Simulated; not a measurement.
# F_i (void) (−1) in a 126-atom cell of Si3N4 (P6_3/m)

Aim: the structure, spin and electronic states of F_i (void) in Si3N4 (P6_3/m) with charge −1. The model is a cell of 126 host atoms with 1 F put in.

Calculated with an electronic-structure code; plane-wave PAW DFT, PBEsol; relaxation and single points of a defect supercell at fixed charge in a uniform background.

### Step 1. Starting point

The cell holds 127 atoms: 54 Si, 72 N and 1 F. Its edges and angles: a = 13.206 Å, b = 13.206 Å, c = 8.731 Å, α = 90.0°, β = 90.0°, γ = 120.0°. It derives from Si3N4 (space group P6_3/m). Nearest the centre at fractional (0.000, 1.000, 0.667): F127 at 0.00 Å, N117 at 2.52 Å, N121 at 2.52 Å, N112 at 2.52 Å, N76 at 2.52 Å, N69 at 2.52 Å, N84 at 2.52 Å, Si102 at 2.79 Å. The cell carries charge −1.

Screening for the image-charge correction: ε∞ = (4.29, 4.29, 4.37), ε0 = (8.29, 8.29, 8.25), from a response run on this crystal (DFPT, PBEsol) at that run's own cell.

The cell's shortest repeat is 8.7 Å.

### Step 2. Relaxing the atoms, PBEsol

Each atom starts 0.05 Å or so off its site in a random direction: a symmetric start keeps its symmetry, and would miss off-centre moves and Jahn–Teller distortions. Forces are taken at one point at (¼, ¼, ¼). The cell holds 1 electron more than the neutral one, with a uniform background that keeps it neutral on the whole.

Contents of qm1.relax/input.yaml:

```yaml
crystal:
  lattice:
    - [11.43668588, 6.60297367, 0.0]
    - [-11.43668588, 6.60297367, 0.0]
    - [0.0, 0.0, 2.91025578]
  atoms:
    - { symbol: Si, position: [0.01950046, 0.80655545, 0.75] }
    - { symbol: Si, position: [0.3528338, 0.47322211, 0.75] }
    - { symbol: Si, position: [0.68616713, 0.13988878, 0.75] }
    - { symbol: Si, position: [0.21294502, 0.01950046, 0.25] }
    - { symbol: Si, position: [0.54627835, 0.68616713, 0.25] }
    - { symbol: Si, position: [0.87961168, 0.3528338, 0.25] }
    - { symbol: Si, position: [0.13988878, 0.45372165, 0.25] }
    - { symbol: Si, position: [0.47322211, 0.12038832, 0.25] }
    - { symbol: Si, position: [0.80655545, 0.78705498, 0.25] }
    - { symbol: Si, position: [0.19344455, 0.21294502, 0.75] }
    - { symbol: Si, position: [0.52677789, 0.87961168, 0.75] }
    - { symbol: Si, position: [0.86011122, 0.54627835, 0.75] }
    - { symbol: Si, position: [0.12038832, 0.6471662, 0.75] }
    - { symbol: Si, position: [0.45372165, 0.31383287, 0.75] }
    - { symbol: Si, position: [0.78705498, 0.98049954, 0.75] }
    - { symbol: Si, position: [0.31383287, 0.86011122, 0.25] }
    - { symbol: Si, position: [0.6471662, 0.52677789, 0.25] }
    - { symbol: Si, position: [0.98049954, 0.19344455, 0.25] }
    - { symbol: "N", position: [0.0, 0.66666667, 0.75] }
    - { symbol: "N", position: [0.33333333, 0.33333333, 0.75] }
    - { symbol: "N", position: [0.66666667, 0.0, 0.75] }
    - { symbol: "N", position: [0.0, 0.33333333, 0.25] }
    - { symbol: "N", position: [0.33333333, 0.0, 0.25] }
    - { symbol: "N", position: [0.66666667, 0.66666667, 0.25] }
    - { symbol: "N", position: [0.21345843, 0.45653274, 0.75] }
    - { symbol: "N", position: [0.54679176, 0.12319941, 0.75] }
    - { symbol: "N", position: [0.8801251, 0.78986608, 0.75] }
    - { symbol: "N", position: [0.09025902, 0.8801251, 0.25] }
    - { symbol: "N", position: [0.42359235, 0.54679176, 0.25] }
    - { symbol: "N", position: [0.75692569, 0.21345843, 0.25] }
    - { symbol: "N", position: [0.12319941, 0.57640765, 0.25] }
    - { symbol: "N", position: [0.45653274, 0.24307431, 0.25] }
    - { symbol: "N", position: [0.78986608, 0.90974098, 0.25] }
    - { symbol: "N", position: [0.21013392, 0.09025902, 0.75] }
    - { symbol: "N", position: [0.54346726, 0.75692569, 0.75] }
    - { symbol: "N", position: [0.87680059, 0.42359235, 0.75] }
    - { symbol: "N", position: [0.1198749, 0.21013392, 0.25] }
    - { symbol: "N", position: [0.45320824, 0.87680059, 0.25] }
    - { symbol: "N", position: [0.78654157, 0.54346726, 0.25] }
    - { symbol: "N", position: [0.24307431, 0.78654157, 0.75] }
    - { symbol: "N", position: [0.57640765, 0.45320824, 0.75] }
    - { symbol: "N", position: [0.90974098, 0.1198749, 0.75] }
  supercell: [1, 1, 3]
  defects: [{ interstitial: { symbol: F, position: [0.0, 1.0, 0.666667] } }]
total_charge: -1
basis:
  ecutwfc: 420
  xc_grid: 2
hamiltonian:
  xc: pbesol
  pseudopotentials: { kind: paw, paw: { folder: soft_1 }, xc_functional: pbe }
kpoints:
  mp_grid: { grid: [1, 1, 1], shift: [0.25, 0.25, 0.25] }
scf:
  occupations: { method: fixed }
  max_iter: 80
output:
  forces: true
  charged_corrections: { epsilon: [4.29, 4.29, 4.37], static_epsilon: [8.29, 8.29, 8.25] }
relax:
  f_tol: 0.02
  max_steps: 80
  random_displacement: { amplitude: 0.05, seed: 8966 }
checkpoint:
  write: "../qm1.relax.run"
  compress: false
  write_wavefunctions: true
  write_every: 100000
```

Command:

```console
$ dft run input.yaml --threads 4 --pin off --max-ram 15073MiB --backend cpu --events-out ev --progress --plain --runs-dir out
```

Numbers of over 12 decimals in the logs are rounded to 6 here.

What it wrote:

```text
[... repeated set-up lines and file paths are left out, and long positions are rounded to six places ...]
Engine: dft, aarch64-unknown-linux-gnu
Pseudopotentials: kind: paw
Pseudopotential: Si, paw, valence charge 4, recommended cutoff 420 eV (normal), soft_1/Si.paw
Pseudopotential: N, paw, valence charge 5, recommended cutoff 420 eV (normal), soft_1/N.paw
Pseudopotential: F, paw, valence charge 7, recommended cutoff 420 eV (normal), soft_1/F.paw
Functional definition: PBEsol
  exchange = pbesol_x
  correlation = pbesol_c
Crystal: 127 atoms, lattice volume = 1318.628 Å³
Basis set: ecut = 420 eV, 25805 PW (Γ), exchange–correlation on 180×180×120 points (8 copies of the dense FFT grid, shifted against one another)
Bands: 419, of which v1, the nominal top of the filled ones, is band 292 counted from 1 (291 counted from 0)
Symmetry: 1 space group operations
k-points: 1
Non-local potential: Si, projectors of the file, l = 0: 2, l = 1: 2, l = 2: 1
Non-local potential: N, projectors of the file, l = 0: 2, l = 1: 2, l = 2: 1
Non-local potential: F, projectors of the file, l = 0: 2, l = 1: 2, l = 2: 1
PAW form: soft (Blöchl's): semilocal exchange-correlation on the pseudo side does not see the compensation charge
PAW frozen core: Si, regenerated for the run's functional, and the local potential with it (the file was generated under x = pbe(κ = 0.804, μ = 0.219515), c = pbe(β = 0.066725))
PAW frozen core: N, regenerated for the run's functional, and the local potential with it (the file was generated under x = pbe(κ = 0.804, μ = 0.219515), c = pbe(β = 0.066725))
PAW frozen core: F, regenerated for the run's functional, and the local potential with it (the file was generated under x = pbe(κ = 0.804, μ = 0.219515), c = pbe(β = 0.066725))
PAW one-centre angular grid: Si, 110 points (default); XC on 64 Gauss nodes
PAW one-centre angular grid: N, 110 points (default); XC on 64 Gauss nodes
PAW one-centre angular grid: F, 110 points (default); XC on 64 Gauss nodes
Initial density: superposition of atomic densities (chi_scale 0.1, normalization cell), built separately for each of the 2 bonded fragments (scf.initial_density.interfragment_charge_transfer: auto; true builds it for the cell as a whole; [...]
Initial wavefunctions: pseudopotential atomic-orbital guess
Functional: x = pbesol(κ = 0.804, μ = 0.123457), c = pbesol(β = 0.046)
SCF iter   1: F=—  HF=-61843.108103 eV  |F-HF|=—  |Δ(HF+E_count)|=         —  Δρ=1.47e-1  dr2=3.00e2  ethr=3.10e-3  ⟨swp⟩=7.0  Hψ=1669  notcnv=0  defer=122
preconditioner: auto → Resta (q_TF=auto, 2.382 Å⁻¹)  ε∞=3.6  [insulator: Δε(μ)=6.324 eV  Ē_g=15.382 eV  n_scr=282 (ndim 8)  ℏωp=24.7 eV  f_vac=0.009  ε∞_Penn≈3.6]
SCF iter   2: F=—  HF=-61752.300938 eV  |F-HF|=—  |Δ(HF+E_count)|=    9.08e1  Δρ=4.86e-2  dr2=1.79e1  ethr=3.10e-3  ⟨swp⟩=4.0  Hψ=950  notcnv=0  defer=123
SCF iter   3: F=—  HF=-61748.926007 eV  |F-HF|=—  |Δ(HF+E_count)|=    3.37e0  Δρ=2.36e-2  dr2=4.09e0  ethr=3.07e-3  ⟨swp⟩=2.0  Hψ=431  notcnv=0  defer=123
SCF iter   4: F=—  HF=-61748.353253 eV  |F-HF|=—  |Δ(HF+E_count)|=   5.73e-1  Δρ=5.31e-3  dr2=2.68e-1  ethr=7.01e-4  ⟨swp⟩=2.0  Hψ=587  notcnv=0  defer=124
SCF iter   5: F=—  HF=-61748.320032 eV  |F-HF|=—  |Δ(HF+E_count)|=   3.32e-2  Δρ=1.84e-3  dr2=4.08e-2  ethr=4.58e-5  ⟨swp⟩=3.0  Hψ=724  notcnv=0  defer=125
SCF iter   6: F=—  HF=-61748.338820 eV  |F-HF|=—  |Δ(HF+E_count)|=   1.88e-2  Δρ=6.56e-4  dr2=6.65e-3  ethr=6.99e-6  ⟨swp⟩=3.0  Hψ=593  notcnv=0  defer=125
SCF iter   7: F=—  HF=-61748.340704 eV  |F-HF|=—  |Δ(HF+E_count)|=   1.88e-3  Δρ=2.39e-4  dr2=1.01e-3  ethr=1.14e-6  ⟨swp⟩=2.0  Hψ=719  notcnv=0  defer=125
SCF iter   8: F=—  HF=-61748.341577 eV  |F-HF|=—  |Δ(HF+E_count)|=   8.73e-4  Δρ=6.99e-5  dr2=1.15e-4  ethr=1.73e-7  ⟨swp⟩=2.0  Hψ=530  notcnv=0  defer=125
SCF iter   9: F=—  HF=-61748.341843 eV  |F-HF|=—  |Δ(HF+E_count)|=   2.65e-4  Δρ=3.01e-5  dr2=1.26e-5  ethr=1.98e-8  ⟨swp⟩=2.0  Hψ=588  notcnv=0  defer=125
SCF iter  10: F=-61748.341850 eV  HF=-61748.341851 eV  |F-HF|=8.77e-7  |Δ(HF+E_count)|=   7.80e-6  Δρ=1.44e-5  dr2=2.70e-6  ethr=1.71e-9  ⟨swp⟩=4.0  Hψ=1230  notcnv=0
SCF 1 converged in 10 iterations: F = -61748.341850 eV  dr2 = 2.70e-6
  greatest PAW one-centre occupation: 0.929 electrons in one spin orbital (limit 2), on the F atom at site 126 (counted from 0), in its partial waves of l = 0
relax step   1: F+E_penalty+E_count = -61748.34184981 eV  Δ(F+E_penalty+E_count) = +0.000e0 eV  max|allowed force component| = 3.033e0 eV/Å  Δτ_max = 0.0000 Å  (10 SCF iters, dr2 threshold 1.00e-5 eV, accepted)
[... the SCF cycles and remarks between the steps are left out from here to the last step ...]
relax step   2: F+E_penalty+E_count = -61752.05377839 eV  Δ(F+E_penalty+E_count) = -3.712e0 eV  max|allowed force component| = 1.930e0 eV/Å  Δτ_max = 0.1052 Å  (6 SCF iters, dr2 threshold 1.00e-4 eV, accepted)
relax step   3: F+E_penalty+E_count = -61753.79671422 eV  Δ(F+E_penalty+E_count) = -1.743e0 eV  max|allowed force component| = 3.949e-1 eV/Å  Δτ_max = 0.1100 Å  (6 SCF iters, dr2 threshold 1.00e-4 eV, accepted)
relax step   4: F+E_penalty+E_count = -61753.89504508 eV  Δ(F+E_penalty+E_count) = -9.833e-2 eV  max|allowed force component| = 1.658e-1 eV/Å  Δτ_max = 0.2000 Å  (6 SCF iters, dr2 threshold 9.75e-6 eV, accepted)
relax step   5: F+E_penalty+E_count = -61753.91859381 eV  Δ(F+E_penalty+E_count) = -2.355e-2 eV  max|allowed force component| = 4.474e-2 eV/Å  Δτ_max = 0.2000 Å  (7 SCF iters, dr2 threshold 1.72e-6 eV, accepted)
relax step   6: F+E_penalty+E_count = -61753.92417648 eV  Δ(F+E_penalty+E_count) = -5.583e-3 eV  max|allowed force component| = 1.126e-2 eV/Å  Δτ_max = 0.1112 Å  (8 SCF iters, accepted)
relax step   7: F+E_penalty+E_count = -61753.92407927 eV  Δ(F+E_penalty+E_count) = +9.722e-5 eV  max|allowed force component| = 2.521e-2 eV/Å  Δτ_max = 0.0429 Å  (7 SCF iters, rejected (line search))
SCF iter   1: F=—  HF=-61753.926310 eV  |F-HF|=—  |Δ(HF+E_count)|=         —  Δρ=6.17e-4  dr2=2.82e-3  ethr=5.23e-6  ⟨swp⟩=4.0  Hψ=802  notcnv=0  defer=125
SCF iter   2: F=—  HF=-61753.925329 eV  |F-HF|=—  |Δ(HF+E_count)|=   9.82e-4  Δρ=2.74e-4  dr2=5.58e-4  ethr=4.83e-7  ⟨swp⟩=2.0  Hψ=719  notcnv=0  defer=123
SCF iter   3: F=—  HF=-61753.925107 eV  |F-HF|=—  |Δ(HF+E_count)|=   2.22e-4  Δρ=4.84e-5  dr2=1.26e-5  ethr=9.56e-8  ⟨swp⟩=3.0  Hψ=589  notcnv=0  defer=123
SCF iter   4: F=—  HF=-61753.924341 eV  |F-HF|=—  |Δ(HF+E_count)|=   7.66e-4  Δρ=2.49e-5  dr2=4.40e-6  ethr=2.16e-9  ⟨swp⟩=3.0  Hψ=880  notcnv=0  defer=123
SCF iter   5: F=—  HF=-61753.924340 eV  |F-HF|=—  |Δ(HF+E_count)|=   7.95e-7  Δρ=9.81e-6  dr2=7.56e-7  ethr=7.54e-10  ⟨swp⟩=2.0  Hψ=588  notcnv=0  defer=123
SCF iter   6: F=-61753.924340 eV  HF=-61753.924340 eV  |F-HF|=2.00e-8  |Δ(HF+E_count)|=   1.50e-7  Δρ=2.34e-6  dr2=5.13e-8  ethr=1.71e-11  ⟨swp⟩=3.0  Hψ=1407  notcnv=0
SCF 8 converged in 6 iterations: F = -61753.924340 eV  dr2 = 5.13e-8
relax step   8: F+E_penalty+E_count = -61753.92433992 eV  Δ(F+E_penalty+E_count) = -1.634e-4 eV  max|allowed force component| = 6.424e-3 eV/Å  Δτ_max = 0.0212 Å  (6 SCF iters, accepted)
NSCF: frozen V_eff on 1 k-points
the band table was solved once a step of the walk had ended and its energy, with any forces and stress, was formed, with the checks that follow a solve (2162 applications of the Hamiltonian). They found nothing against the state; [...]
SCF converged after 6 iterations
Free energy (F): -61753.924340 eV
Harris-Foulkes:  -61753.924340 eV  (|F-HF|=2.00e-8)
Internal energy: -61753.924340 eV  (E = F + TS)
E sigma→0 (E₀):  -61753.924340 eV
Fermi energy:    8.080385 eV
--- Per-component energies (eV) ---
  E_band       = 524.838436
  E_kinetic    = 12161.966436
  E_local      = -18517.505217  (includes V_loc(G=0)·N_el)
  E_nonlocal   = 3760.042721
  E_hartree    = 6516.749840
  E_xc         = -7459.469006
  E_vxc        = -8242.256027  (∫ρ·V_xc dr)
  E_paw        = -35993.440694  (= ΣΔE_a)
  E_vpaw       = -1670.969238  (= ΣTr[D̂ρ^β])
  E_aug_tail   = 0.065234  (compensation charges beyond the density's cutoff)
  E_ewald      = -22226.103489
  E_core_change = 3.769835  (= ΣΔE_core)
  E_smearing   = -0.000000  (= −TS)
  E_closure    = -0.000000  (closes the sum)
  E_deformation_potential = -16.346420  (in the stress; not in F)
  Σ components = -61753.924340   (vs F -61753.924340, Δ=0.00e0)
--- Forces (eV/Å), atoms counted from 1 ---
  atom   1  Si     0.00070549    -0.00251886    -0.00453402
  atom   2  Si    -0.00105448     0.00052982     0.00047120
  [... 66 atoms left out ...]
  atom  69  N      0.00005152    -0.00028597    -0.00509832
  [... 6 atoms left out ...]
  atom  76  N     -0.00157883    -0.00317242    -0.00542009
  [... 7 atoms left out ...]
  atom  84  N      0.00118251     0.00154713    -0.00537790
  [... 3 atoms left out ...]
  atom  88  Si    -0.00096869    -0.00435694     0.00240171
  [... 4 atoms left out ...]
  atom  93  Si    -0.00183702     0.00207753     0.00062334
  [... 8 atoms left out ...]
  atom 102  Si     0.00304749     0.00040959     0.00161150
  [... 9 atoms left out ...]
  atom 112  N      0.00299045     0.00138180    -0.00016443
  [... 4 atoms left out ...]
  atom 117  N     -0.00108425    -0.00347047     0.00121397
  [... 3 atoms left out ...]
  atom 121  N     -0.00242363     0.00195761    -0.00053997
  [... 5 atoms left out ...]
  atom 127  F      0.00098716     0.00216259    -0.00630615
  max |Σ_I F_I| component: 1.13e-4 eV/Å
--- Charged-cell corrections in eV (Makov–Payne, q = -1.000 e, ε = [8.290, 8.290, 8.250]) ---
  F (periodic)     = -61753.924340  (uncorrected; the corrections below are reported, never added to it)
  E_corr1          = +0.218289  (monopole, q²α_M/2ε̄L, of the cell on which ε is isotropic)
  F Makov-Payne    = -61753.706050  (F + E_corr1; no measured alignment; for a localised charge, not one spread in a band: unchecked)
  no potential alignment in this run, which stands beside a crystal: run the host's input off dft write-host-input, and read the two finished runs by dft place-levels (neither reads a slab, a wire or a sheet, whose cell leaves a vacuum)
--- Band table (eV) ---
  k-point 0: bands = ["-11.1880", "-9.7928", "-9.6387", "-9.6011", [... 411 left out ...] "17.2134", "17.2342", "17.2452", "17.2592"]
--- Relaxed structure (8 steps of the walk, 7 accepted, 0 SCFs on fresh bases) ---
  F+E_penalty+E_count = -61753.92433992 eV   max|allowed force component| = 6.424e-3 eV/Å
  atoms:
    - { symbol: Si, position: [0.019784, 0.806786, 0.250959] }
    - { symbol: Si, position: [0.352735, 0.472700, 0.250522] }
    [... 66 atoms left out ...]
    - { symbol: N, position: [0.871859, 0.775845, 0.583760] }
    [... 6 atoms left out ...]
    - { symbol: N, position: [0.224177, 0.095816, 0.583758] }
    [... 7 atoms left out ...]
    - { symbol: N, position: [0.904207, 0.128105, 0.583760] }
    [... 3 atoms left out ...]
    - { symbol: Si, position: [0.214038, 0.019625, 0.749865] }
    [... 4 atoms left out ...]
    - { symbol: Si, position: [0.805798, 0.785970, 0.749867] }
    [... 8 atoms left out ...]
    - { symbol: Si, position: [0.980384, 0.194184, 0.749868] }
    [... 9 atoms left out ...]
    - { symbol: N, position: [0.092439, 0.879633, 0.751533] }
    [... 4 atoms left out ...]
    - { symbol: N, position: [0.787395, 0.907559, 0.751518] }
    [... 3 atoms left out ...]
    - { symbol: N, position: [0.120372, 0.212582, 0.751527] }
    [... 5 atoms left out ...]
    - { symbol: F, position: [8.057273060056041e-5, -0.000143, 0.584400] }
```

The job ended after 4.3 min (4 threads of Arm Neoverse V1, shared host; peak memory 3.1 GiB).

Step by step:

```
step  energy less that of the first step (eV)  largest force component (eV/Å)
   1                                   0.0000                          3.0330
   2                                  -3.7119                          1.9305
   3                                  -5.4549                          0.3949
   4                                  -5.5532                          0.1658
   5                                  -5.5767                          0.0447
   6                                  -5.5823                          0.0113
   7                                  -5.5822                          0.0252
   8                                  -5.5825                          0.0064
```

Relaxation step 7 was tried and not accepted.

The atoms that moved most (Å, from the sites as typed, ahead of the random displacement, the mean shift of all atoms taken out):

```
atom      dx      dy      dz  length
F127   0.001   0.000  -0.716   0.716
 N76   0.095   0.129   0.006   0.161
 N69   0.064  -0.147   0.006   0.161
 N84  -0.159   0.018   0.006   0.160
Si43  -0.084   0.028   0.006   0.089
Si52   0.018  -0.087   0.006   0.089
Si57   0.066   0.059   0.006   0.089
 N61  -0.034   0.028   0.006   0.045
```

The largest force component ends at 0.0064 eV/Å, within the tolerance of 0.02 eV/Å. The energy fell by 5.58 eV, counted from the randomly displaced start.

Neighbours of F127 at the end:

```
atom  distance (Å)
 N69         2.571
 N76         2.572
 N84         2.572
Si43         2.603
Si52         2.605
Si57         2.606
N112         2.841
N117         2.843
N121         2.843
 N70         2.847
 N75         2.848
 N79         2.848
```

(Part 1 of 2 ends here.)

[Logs are printed without paths, hosts, clocks, repeated set-up lines and the standing remarks that a program may print on its own settings, such as how far it seeks lower states.]

[Hosts, paths, dates, database ids (printed as entryN), source tags and the programs' standing remarks are cut or masked in the printed files.]

[A defect's name tells the site on which it was built; relaxed atoms can leave that site.]

[For some hosts the program warned that the k-mesh of the response run may be too coarse for force constants and the static dielectric constant; such warnings are not shown here.]
